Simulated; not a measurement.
# GaAs (F-43m): energy less the reference against strain, fitted and tested on a withheld row

System: GaAs (F-43m), 1 Ga and 1 As in the cell. From the study “GaAs (F-43m): modes against biaxial strain in the (111) plane”.

Method: DFT PBE, scalar-relativistic, plane waves, PAW; PAW set soft_1. Settings shared by all rows: cutoff 420 eV, 12×12×12 k-mesh. Only the zone centre was solved, so an instability at another wavevector cannot show here.

Stress is positive in compression; energies are extrapolated to zero smearing, and E0 is that at rest; the edges not held and the atoms are relaxed in each cell.

The table, with one value held back:

```csv
strain (%),energy less the reference (meV/atom)
-4,37.86
-3,20.81
-2,9.03
-1,2.20
0,0.00
1,?
2,8.03
3,17.64
4,30.61
```

**Question.** Choose a law, fit it, and give the withheld energy less the reference (strain = 1 %).

**Law.** Counted from rest, the energy starts with the square of the strain, and a cubic term holds the first anharmonic part. In symbols, E = c2 x² + c3 x³, x in %, with energy less the reference in meV/atom.

**Fit.** Least squares on 7 rows gives c2 = 2.1385 and c3 = -0.057025.

```csv
strain (%),computed,fit,computed − fit
-4,37.86,37.866,-0.006
-3,20.81,20.786,0.024
-2,9.03,9.010,0.020
-1,2.20,2.196,0.004
2,8.03,8.098,-0.068
3,17.64,17.707,-0.067
4,30.61,30.566,0.044
```

The cubic term is negative, so stretching costs less than compression of the same size.

**Prediction.** At strain = 1 % the law predicts 2.081 meV/atom. The computed value is 2.07 meV/atom, 0.011 below the prediction. The row lies between fitted rows, so this is an interpolation. The miss is smaller than the rms residual of the fit, 0.041.

Wall times in the study that this comes from, which may hold more runs than are used here (PBE, GaAs, 2 atoms, k-mesh 12×12×12, cutoff 420 eV), all on 4 threads of Arm Neoverse V1, shared host:

| run | runs | wall time |
| --- | --- | --- |
| cell relaxation | 10 | 4.5 to 21 s each |
| DFPT phonons | 9 | 14 to 40 s each |

[Logs are printed without paths, hosts, clocks, repeated set-up lines and the standing remarks that a program may print on its own settings, such as how far it seeks lower states.]

[Hosts, paths, dates, database ids (printed as entryN), source tags and the programs' standing remarks are cut or masked in the printed files.]
